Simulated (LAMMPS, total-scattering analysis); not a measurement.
# Which pattern belongs to which temperature?

(Li0.30,Cs0.20,Na0.50)(Br0.38,Cl0.62) (Li 15.0, Cs 10.2, Na 24.8, Br 19.1, Cl 30.9 atom %) was run from a melt by classical molecular dynamics (LAMMPS) with the Lennard-Jones and Coulomb ion parameters for SPC/E (Joung and Cheatham, J. Phys. Chem. B 112, 9020 (2008)), full charges, 1000 atoms, and sampled at 1000, 1200 and 1600 K. The totals are in Faber–Ziman form. Below 4 Å⁻¹ the partials are summed on the cell's own reciprocal vectors (from 0.17 Å⁻¹) and folded with a Gaussian of σ = 0.07 Å⁻¹; above it they are transforms of g(r) out to 16.0 Å, tapered over the last 40 %. X-rays take neutral-atom form factors, neutrons coherent lengths (Li -1.93, Cs 5.42, Na 3.63, Br 6.79, Cl 9.5792 fm). Absorption by Li is ignored. G(r) = 4πrρ₀[g(r) − 1] carries the resolution of a Lorch-windowed transform up to 18 Å⁻¹. The patterns are simulated, not measured. These ion parameters were fitted for water; with full charges and no polarisation the melts tend to be sluggish and to freeze at too high a temperature.

X-ray S(Q):

```
Q (Å⁻¹)     A     B     C
   1.00  0.08  0.02  0.26
   1.25  0.31  0.23  0.44
   1.50  0.68  0.56  0.73
   1.75  1.11  1.16  1.06
   2.00  1.27  1.34  1.19
   2.25  1.18  1.21  1.11
   2.50  1.07  1.04  1.09
   2.75  1.02  1.02  1.05
   3.00  1.01  0.96  1.00
   3.25  0.97  0.97  0.97
   3.50  0.90  0.93  0.91
   3.75  0.97  0.94  0.96
   4.00  1.02  1.01  0.99
   4.25  1.03  1.04  1.03
   4.50  1.04  1.05  1.04
   4.75  1.03  1.03  1.02
   5.00  1.00  1.00  1.01
   5.25  0.98  0.97  0.99
   5.50  0.97  0.98  0.98
   5.75  0.99  0.99  0.99
   6.00  1.00  1.01  1.00
   6.25  1.01  1.02  1.01
   6.50  1.02  1.01  1.01
   6.75  1.00  1.00  1.00
   7.00  0.99  0.99  1.00
   7.25  0.99  0.99  0.99
   7.50  0.99  0.99  0.99
   7.75  1.01  1.01  1.00
   8.00  1.01  1.01  1.00
```

Maxima of the X-ray G(r), r in Å (Å⁻²): A: 3.27 (0.3), 4.21 (0.2), 7.13 (0.0), 8.03 (0.0); B: 3.31 (0.4), 4.24 (0.3), 6.80 (0.1), 11.54 (0.0); C: 3.23 (0.3), 4.22 (0.1), 7.83 (0.0), 10.57 (0.0).

**Question.** Match A to C with the temperatures and say which state each is in.

The highest of the first maxima of G(r) sinks as thermal motion grows: B 0.38, A 0.33, C 0.25. The oscillations beyond 6 Å have r.m.s. B 0.04, A 0.03, C 0.02 Å⁻².

| pattern | T (K) | state | density (g/cm³) | largest m.s.d. (Å²) | Q6 |
| --- | --- | --- | --- | --- | --- |
| B | 1000 | liquid | 2.053 | 19.02 | 0.02 |
| A | 1200 | liquid | 1.900 | 29.56 | 0.02 |
| C | 1600 | liquid | 1.632 | 72.34 | 0.02 |

Q6 is the global bond-order parameter: in a liquid or glass it falls as one over the root of the number of bonds (a few hundredths in 600 atoms, up to 0.15 in 64), and in a crystal it lies between about 0.1 and 0.65 by structure.

Measured cost of a run of the study that this comes from (LAMMPS, dynamics of 29126 steps in all, Cs102Na248Li150Br191Cl309, 1000 atoms): 2 min on 1 thread of Arm Neoverse V1, shared host.

[Logs are printed without paths, hosts, clocks, repeated set-up lines and the standing remarks that a program may print on its own settings, such as how far it seeks lower states.]
